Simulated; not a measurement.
# Angle-resolved view of monolayer CrClO, part 2 of 3

How far below the vacuum do the levels of monolayer CrClO lie, and where along the normal do they sit?

DFT, LDA+U, plane-wave PAW, default files, scalar-relativistic (the session's first sound run).

So far, ionisation potential, upper face (eV): step 3 (relaxation) 6.77.

### 4. Bands by layer (continued)

The DOS has structure finer than the step of the table below, so its rows give means over 1 eV, whole bins alone (the curve runs from -20.9 to 5.07 eV). Peaks (eV: height): total -4.0: 6.45, -2.9: 8.72, -1.9: 7.43, 3.8: 6.84; Cl 3p -4.8: 1.98, -4.0: 2.32, -2.6: 4.39, -1.9: 4.01; O 2p -5.9: 2.33, -5.3: 2.78, -3.9: 2.16, -2.8: 2.31; Cr 3d -2.9: 2.15, -1.7: 2.34, 3.2: 4.52, 3.8: 6.11; Cr 4p* -2.8: 0.105, 2.3: 0.104, 3.3: 0.138, 4.3: 0.161.

* holds the states left over by the projection beside any projected weight of its own. DOS against E, zero at the valence-band maximum; means over each step; 7 of 8 lines; values in states/eV/cell:

```
E (eV)    total    Cl 3p     O 2p    Cr 3d   Cr 4p*    Cr 4s    Cl 3s
   -20   1.0e-5        0        0        0        0   3.0e-6        0
   -19    0.785  0.00188  0.00593   0.0236  0.00653    0.177  0.00155
   -18     3.12  0.00429   0.0167    0.261   0.0273    0.137  0.00280
   -17   0.0935   4.0e-5   1.6e-4   0.0116   4.0e-4   2.3e-4   5.9e-6
   -16        0        0        0        0        0        0        0
   -15     1.87   0.0111  0.00538   0.0468  0.00444    0.122     1.65
   -14     2.13   0.0161  0.00452   0.0938  0.00474   0.0463     1.96
   -13        0        0        0        0        0        0        0
   -12        0        0        0        0        0        0        0
   -11        0        0        0        0        0        0        0
   -10        0        0        0        0        0        0        0
    -9        0        0        0        0        0        0        0
    -8   0.0906  0.00299   0.0501   0.0324   7.8e-4  0.00405   1.2e-4
    -7     1.25   0.0448    0.681    0.460   0.0146   0.0332  0.00817
    -6     2.76    0.171     1.64    0.824   0.0347   0.0658   0.0128
    -5     4.75     1.07     2.27     1.22   0.0595   0.0722   0.0266
    -4     4.53     1.54     1.77     1.07   0.0480   0.0584   0.0315
    -3     6.93     3.49     1.62     1.60   0.0797   0.0639   0.0546
    -2     5.68     2.97    0.992     1.62   0.0570   0.0267  0.00892
    -1     3.68     1.28    0.797     1.49   0.0611   0.0288  0.00236
     0    0.329    0.125   0.0715    0.124  0.00533  0.00208   6.9e-5
     1  0.00962   9.6e-4   1.2e-4  0.00695   3.7e-4   5.3e-5   4.4e-5
     2     2.10    0.288    0.274     1.33   0.0672  0.00517   0.0231
     3     4.08    0.280    0.568     3.07   0.0954   0.0132   0.0223
     4     5.44    0.260    0.276     4.62    0.127   0.0388   0.0239
```

Simulated valence spectra by photon energy, shown to 13 eV, since a deeper line would dwarf them at some energies; the 100 % can be that line's tail at the edge; this run's widths, added to any smearing of the DOS itself: Gaussian 0.15 eV, Lorentzian 0.1 eV plus 0.08 an eV of depth. The intensity by binding energy, zero at the valence-band maximum; values in % of the maximum within 13 eV:

```
binding energy (eV)  21.2 eV  40.8 eV  60 eV  1486.7 eV  8047.8 eV
                 -1     1.49     1.89   1.83       1.78       2.41
                  0     5.72     7.20   7.07       5.91       5.38
                  1     51.8     70.7   69.0       50.1       35.6
                  2     83.2     77.3   80.7       85.4       65.4
                  3     93.7     95.4   95.5       94.7       85.2
                  4     62.7     84.0   77.1       55.1       51.6
                  5     54.7     86.3   75.9       42.9       40.8
                  6     31.6     63.4   53.4       20.9       22.6
                  7     14.9     31.6   26.9       10.9       14.2
                  8     3.81     7.73   6.71       4.47       9.21
                  9     1.46     2.90   2.64       3.65       10.3
                 10    0.853     1.85   1.80       4.38       14.3
                 11    0.575     1.56   1.65       6.34       22.4
                 12        -     1.77   2.06       11.2       41.8
```

Maxima picked by a test of local sharpness, so broad peaks and shoulders can be missing; peaks within 0.45 eV of a curve's cut are left out. Valence peaks, by row:

| photon energy (eV) | binding energy (eV) | height (% of the maximum within 13 eV) | main shell | its share (%) |
| --- | --- | --- | --- | --- |
| 21.2 | 4.704 | 58.17 | O 2p | 45.33 |
| 21.2 | 4.054 | 63.02 | Cl 3p | 46.41 |
| 21.2 | 2.804 | 100 | Cl 3p | 63.13 |
| 21.2 | 1.904 | 86.32 | Cl 3p | 66.72 |
| 21.2 | 0.9037 | 54.12 | Cl 3p | 52.57 |
| 40.8 | 17.9 | 12.89 | O 2s | 71.44 |
| 40.8 | 14.45 | 13.14 | Cl 3s | 77.3 |
| 40.8 | 4.854 | 86.44 | O 2p | 63.72 |
| 40.8 | 4.004 | 84.4 | O 2p | 59.49 |
| 40.8 | 2.854 | 100 | O 2p | 49.05 |
| 40.8 | 1.804 | 84.84 | Cr 3d | 56.89 |
| 40.8 | 0.9037 | 71.76 | Cr 3d | 59.29 |
| 60 | 17.9 | 15.94 | O 2s | 76.67 |
| 60 | 14.45 | 17.68 | Cl 3s | 82.39 |
| 60 | 4.804 | 76.9 | O 2p | 53.7 |
| 60 | 4.004 | 77.47 | O 2p | 48.72 |
| 60 | 2.854 | 100 | Cr 3d | 40.68 |
| 60 | 1.804 | 88.11 | Cr 3d | 53.55 |
| 60 | 0.9037 | 70.54 | Cr 3d | 58.96 |
| 1487 | 17.95 | 75.44 | O 2s | 90.56 |
| 1487 | 14.45 | 139 | Cl 3s | 95.25 |
| 1487 | 4.004 | 55.37 | Cl 3p | 61.85 |
| 1487 | 2.804 | 100 | Cl 3p | 73.88 |
| 1487 | 1.904 | 88.73 | Cl 3p | 75.98 |
| 1487 | 0.8537 | 53.09 | Cl 3p | 63.24 |
| 8048 | 17.9 | 165.2 | O 2s | 83.63 |
| 8048 | 14.45 | 558.5 | Cl 3s | 97.21 |
| 8048 | 4.754 | 44 | Cl 3p | 47.19 |
| 8048 | 4.004 | 51.86 | Cl 3p | 51.27 |
| 8048 | 2.854 | 88.31 | Cl 3p | 64.34 |
| 8048 | 1.904 | 66.82 | Cl 3p | 78.31 |
| 8048 | 0.8537 | 38.27 | Cl 3p | 68.09 |

From the valence-band maximum. The planar mean, electrostatic potential by z:

| z (Å) | planar mean, electrostatic potential (eV) |
| --- | --- |
| 0.0 | 6.77 |
| 0.5 | 6.77 |
| 1.0 | 6.77 |
| 1.5 | 6.77 |
| 2.0 | 6.77 |
| 2.5 | 6.77 |
| 3.0 | 6.77 |
| 3.5 | 6.77 |
| 4.0 | 6.77 |
| 4.5 | 6.77 |
| 5.0 | 6.77 |
| 5.5 | 6.74 |
| 6.0 | 6.57 |
| 6.5 | 5.62 |
| 7.0 | 0.749 |
| 7.5 | -3.61 |
| 8.0 | -1.33 |
| 8.5 | -0.755 |
| 9.0 | -6.53 |
| 9.5 | -10.6 |
| 10.0 | -8.12 |
| 10.5 | -10.3 |
| 11.0 | -7.39 |
| 11.5 | -1.50 |
| 12.0 | -0.764 |
| 12.5 | -3.72 |
| 13.0 | -0.143 |
| 13.5 | 5.31 |
| 14.0 | 6.52 |
| 14.5 | 6.73 |
| 15.0 | 6.76 |
| 15.5 | 6.77 |
| 16.0 | 6.77 |
| 16.5 | 6.77 |
| 17.0 | 6.77 |
| 17.5 | 6.77 |
| 18.0 | 6.77 |
| 18.5 | 6.77 |
| 19.0 | 6.77 |
| 19.5 | 6.77 |

Shapes are the site's partial DOS without matrix elements, which overweights lines from ligand s bands. Table of intensity by emission energy less the core level's binding energy, zero at the valence-band maximum; read off at these points; 7 of 10 lines; values in % of the unpolarised maximum:

```csv
emission energy less the core level's binding energy (eV),Cl K-beta,"Cl K-beta, E along x","Cl K-beta, E along y","Cl K-beta, E along z","Cl L2,3",Cr L-alpha,O K
-20.0,0.222,0.215,0.188,0.262,1.53,1.31,0.270
-19.0,0.276,0.251,0.226,0.352,2.31,3.12,0.461
-18.0,0.328,0.299,0.272,0.412,3.76,6.14,0.614
-17.0,0.358,0.360,0.289,0.424,7.11,3.93,0.457
-16.0,0.440,0.475,0.317,0.528,18.5,2.19,0.433
-15.0,0.654,0.746,0.375,0.842,70.9,3.25,0.590
-14.0,0.753,0.848,0.437,0.974,77.6,3.62,0.670
-13.0,0.683,0.749,0.506,0.794,20.1,1.66,0.691
-12.0,0.765,0.838,0.614,0.844,7.46,1.26,0.874
-11.0,0.955,1.05,0.772,1.04,3.82,1.37,1.21
-10.0,1.27,1.42,1.01,1.39,2.33,1.84,1.86
-9.0,1.83,2.07,1.41,2.01,1.58,3.08,3.38
-8.0,3.02,3.42,2.23,3.41,1.22,8.24,9.97
-7.0,6.01,6.62,4.10,7.30,1.32,26.6,36.2
-6.0,13.6,16.8,7.76,16.4,1.51,46.0,75.6
-5.0,35.5,57.9,14.0,34.5,2.03,63.0,99.9
-4.2,53.4,78.3,26.7,55.1,2.29,64.4,92.2
-4.0,57.8,76.9,32.2,64.3,2.48,66.7,88.7
-3.0,95.0,72.4,79.8,133,3.44,88.6,80.6
-2.8,99.2,70.3,91.1,136,3.21,90.1,82.2
-2.6,99.8,68.6,103,128,2.63,87.4,77.5
-2.0,91.5,66.5,139,69.2,1.12,92.3,54.7
-1.0,50.5,41.4,89.5,20.6,0.505,88.1,43.5
0.0,15.3,10.3,28.8,6.80,0.272,15.6,7.10
1.0,5.01,3.98,7.60,3.45,0.219,3.54,1.92
```

The broadened DOS, unweighted empty DOS by E, zero at the valence-band maximum; read off at these points:

```csv
E (eV),"broadened DOS, unweighted empty DOS (states/eV/cell)"
-0.93,0
-0.73,0
-0.53,0
-0.33,0
-0.23,0
-0.03,0
0.17,0
0.37,0
0.57,0
0.77,1.5e-4
0.97,0.00288
1.07,0.00990
1.27,0.0730
1.47,0.308
1.67,0.833
1.87,1.64
2.07,2.49
2.27,3.01
2.47,3.01
2.57,2.94
2.77,3.18
2.97,4.07
3.17,4.94
3.37,5.23
3.57,5.50
3.77,5.97
3.87,6.07
4.07,5.66
4.27,4.75
4.47,3.86
```

Recipe: projected DOS times atomic cross section and asymmetry factor (unpolarised light, 90° from the beam), occupied states only, Fermi edge at 20 K, a Lorentzian width of 0.1 eV growing by 0.08 eV per eV of binding energy, and a resolution of 0.15 eV. Each atom is damped by exp[−depth/(λ cos θ)], θ = 60° from the normal, λ from the universal curve. Curves are cut 10 eV under the photon energy, above any shell that the free atom's threshold puts out of reach, or at the lower edge of the window: 11.2 eV at 21.2 eV, 21 eV at 40.8 eV, 21 eV at 60 eV, 21 eV at 1486.7 eV and 21 eV at 8047.8 eV. A star in tables and legends marks shells that hold the states left over by the projection (0.7 % of the filled ones), a stand-in for orbitals that the files don't project on. Matrix elements of the solid and inelastic losses aren't modelled, nor non-dipole terms, which matter above 3 keV.

How the area divides among the shells (%):

```
shell  21.2 eV  40.8 eV  60 eV  1486.7 eV  8047.8 eV
Cl 3s      0.0      4.0    5.8       35.4       64.6
Cl 3p     49.0      4.7   11.9       27.0        9.3
Cr 4s      0.0      0.1    0.1        1.3        3.3
Cr 3d     17.2     38.6   38.8        9.1        0.9
 O 2s      0.0      4.6    6.3       23.6       21.3
 O 2p     33.8     47.9   37.0        3.5        0.5
```

Cross sections used, in Mb an electron:

| shell | 21.2 eV | 40.8 eV | 60 eV | 1486.7 eV | 8047.8 eV |
| --- | --- | --- | --- | --- | --- |
| Cl 3s | - | 0.19 | 0.20 | 0.0012 | 2.0e-5 |
| Cl 3p | 2.7 | 0.12 | 0.18 | 3.8e-4 | 1.4e-6 |
| Cr 4s | 0.055 | 0.041 | 0.030 | 2.0e-4 | 4.6e-6 |
| Cr 3d | 1.9 | 1.6 | 1.2 | 1.7e-4 | 1.7e-7 |
| O 2s | - | 0.40 | 0.41 | 9.4e-4 | 7.3e-6 |
| O 2p | 2.7 | 1.6 | 0.89 | 6.3e-5 | 9.4e-8 |

Regions along c: top from 11.3 to 16.5 Å, middle from 8.8 to 11.3 Å.

States with weight above 0.08 nearest the zero at X of the zone, within the window kept, -7.2 to 5.1 eV (levels that the program groups as degenerate share a row):

```
E (eV)  weight, total  weight, top  weight, middle  spin
 -3.02           2.00         0.79            0.41  down
 -3.00           2.00         0.21            1.57    up
 -2.86           2.00         0.30            1.39    up
 -2.85           2.00         0.20            1.60  down
 -1.79           2.00         0.21            1.56    up
 -1.45           2.00         0.94            0.11  down
 -1.39           2.00         0.32            1.34    up
 -0.62           2.00         0.62            0.75    up
  1.79           2.00         0.14            1.70    up
  2.50           2.00         0.29            1.40    up
```

States with weight above 0.08 nearest the zero at Y of the zone, within the window kept, -7.2 to 5.1 eV (levels that the program groups as degenerate share a row):

```csv
E (eV),"weight, total","weight, top","weight, middle",spin
-2.58,2.00,0.70,0.59,up
-2.46,2.00,0.53,0.93,up
-2.07,2.00,0.66,0.68,down
-1.79,2.00,0.51,0.97,up
-1.61,2.00,0.88,0.24,down
-0.95,2.00,0.35,1.28,up
-0.64,2.00,0.20,1.59,up
2.76,2.00,0.30,1.38,up
2.89,2.00,0.26,1.47,down
2.99,2.00,0.12,1.74,up
```

States with weight above 0.08 nearest the zero at S of the zone, within the window kept, -7.2 to 5.1 eV (levels that the program groups as degenerate share a row):

| E (eV) | weight, total | weight, top | weight, middle | spin |
| --- | --- | --- | --- | --- |
| -3.41 | 2.00 | 0.80 | 0.39 | up |
| -2.93 | 2.00 | 0.77 | 0.45 | down |
| -2.35 | 2.00 | 0.71 | 0.57 | up |
| -2.12 | 2.00 | 0.89 | 0.22 | down |
| -1.86 | 2.00 | 0.22 | 1.55 | up |
| -1.65 | 2.00 | 0.14 | 1.70 | up |
| -0.77 | 2.00 | 0.26 | 1.48 | up |
| 2.48 | 2.00 | 0.29 | 1.40 | up |
| 3.40 | 2.00 | 0.12 | 1.75 | up |
| 3.44 | 2.00 | 0.27 | 1.44 | down |

The largest force component on a free atom is 0.098 eV/Å. The relaxation held a dispersion term that this run leaves out, so the two needn't agree; the term doesn't enter the levels.

### 5. Core levels by total-energy differences

System of this step: CrClO. The cell holds 24 atoms: 8 Cl, 8 Cr and 8 O. Its edges and angles: a = 6.263 Å, b = 7.602 Å, c = 20.067 Å, α = 90.0°, β = 90.0°, γ = 90.0°. It derives from CrClO. How the cell was made: sheets cut from a layered crystal; 1 sheet. Regions: L1, 4 atoms (4 Cl); L2, 8 atoms (4 O and 4 Cr); L3, 8 atoms (4 Cr and 4 O); rest, 4 atoms (4 Cl). Vacuum lies along c.

Core levels are what XPS measures. Each chosen atom gets a core hole in a self-consistent pass of its own, in a cell repeated 2×2×1 to part the hole from its images.

input.yaml

```yaml
crystal:
  lattice:
    - [6.2628160435, 0.0, 0.0]
    - [0.0, 7.601776684, 0.0]
    - [0.0, 0.0, 20.0669588384]
  atoms:
    - { symbol: Cl, position: [0.25, 0.0, 0.6251099261] }
    - { symbol: Cl, position: [0.25, 0.5, 0.6251099261] }
    - { symbol: Cl, position: [0.75, 0.0, 0.6251099261] }
    - { symbol: Cl, position: [0.75, 0.5, 0.6251099261] }
    - { symbol: Cr, position: [0.0, 0.0, 0.5416391608], spin: 3.0 }
    - { symbol: Cr, position: [0.0, 0.5, 0.5416391608], spin: 3.0 }
    - { symbol: Cr, position: [0.5, 0.0, 0.5416391608], spin: 3.0 }
    - { symbol: Cr, position: [0.5, 0.5, 0.5416391608], spin: 3.0 }
    - { symbol: O, position: [0.0, 0.25, 0.5204936931] }
    - { symbol: O, position: [0.0, 0.75, 0.5204936931] }
    - { symbol: O, position: [0.5, 0.25, 0.5204936931] }
    - { symbol: O, position: [0.5, 0.75, 0.5204936931] }
    - { symbol: O, position: [0.25, 0.0, 0.4795063069] }
    - { symbol: O, position: [0.25, 0.5, 0.4795063069] }
    - { symbol: O, position: [0.75, 0.0, 0.4795063069] }
    - { symbol: O, position: [0.75, 0.5, 0.4795063069] }
    - { symbol: Cr, position: [0.25, 0.25, 0.4583608392], spin: 3.0 }
    - { symbol: Cr, position: [0.25, 0.75, 0.4583608392], spin: 3.0 }
    - { symbol: Cr, position: [0.75, 0.25, 0.4583608392], spin: 3.0 }
    - { symbol: Cr, position: [0.75, 0.75, 0.4583608392], spin: 3.0 }
    - { symbol: Cl, position: [0.0, 0.25, 0.3748900739] }
    - { symbol: Cl, position: [0.0, 0.75, 0.3748900739] }
    - { symbol: Cl, position: [0.5, 0.25, 0.3748900739] }
    - { symbol: Cl, position: [0.5, 0.75, 0.3748900739] }
magnetization:
  spin_polarized: true
kpoints:
  mp_grid: { grid: [4, 4, 1] }
scf:
  occupations: { method: fermi_dirac, width: 0.02 }
  n_extra_bands: 8
hamiltonian:
  xc: lda
  pseudopotentials: { kind: paw }
  hubbard: [{ species: Cr, l: d, u_eff: 3.7 }]
output:
  forces: true
  write_potential: true
  volumetric_format: []
  core_levels:
    shells: { Cr: "2p", O: "1s", Cl: "2p" }
    counted_from: conduction_bottom
```

Started as:

```sh
$ dft run input.yaml --threads 4 --pin off --max-ram 12288MiB --backend cpu --events-out ev --progress --plain --runs-dir out
```

The job ended after 0.11 s (4 threads of Intel Xeon Platinum 8488C (Sapphire Rapids), shared host; peak memory 0.11 GiB).

The run ended with an error.

The program's message: “Error: inconsistent input (scf.n_extra_bands): n_bands = 116 cannot host the net starting moment |Σ_I m_I| = 24.0000 μB: with N_el = 216 the majority spin channel must hold (N_el + |M|)/2 = 120.0000 e …”

(Part 2 of 3 ends here.)

[Logs are printed without paths, hosts, clocks, repeated set-up lines and the standing remarks that a program may print on its own settings, such as how far it seeks lower states.]

[Hosts, paths, dates, database ids (printed as entryN), source tags and the programs' standing remarks are cut or masked in the printed files.]

[Maps of the electrostatic potential energy from the program leave out the sawtooth potential of an applied field or a dipole correction, so their vacuum need not be flat; work functions include it.]
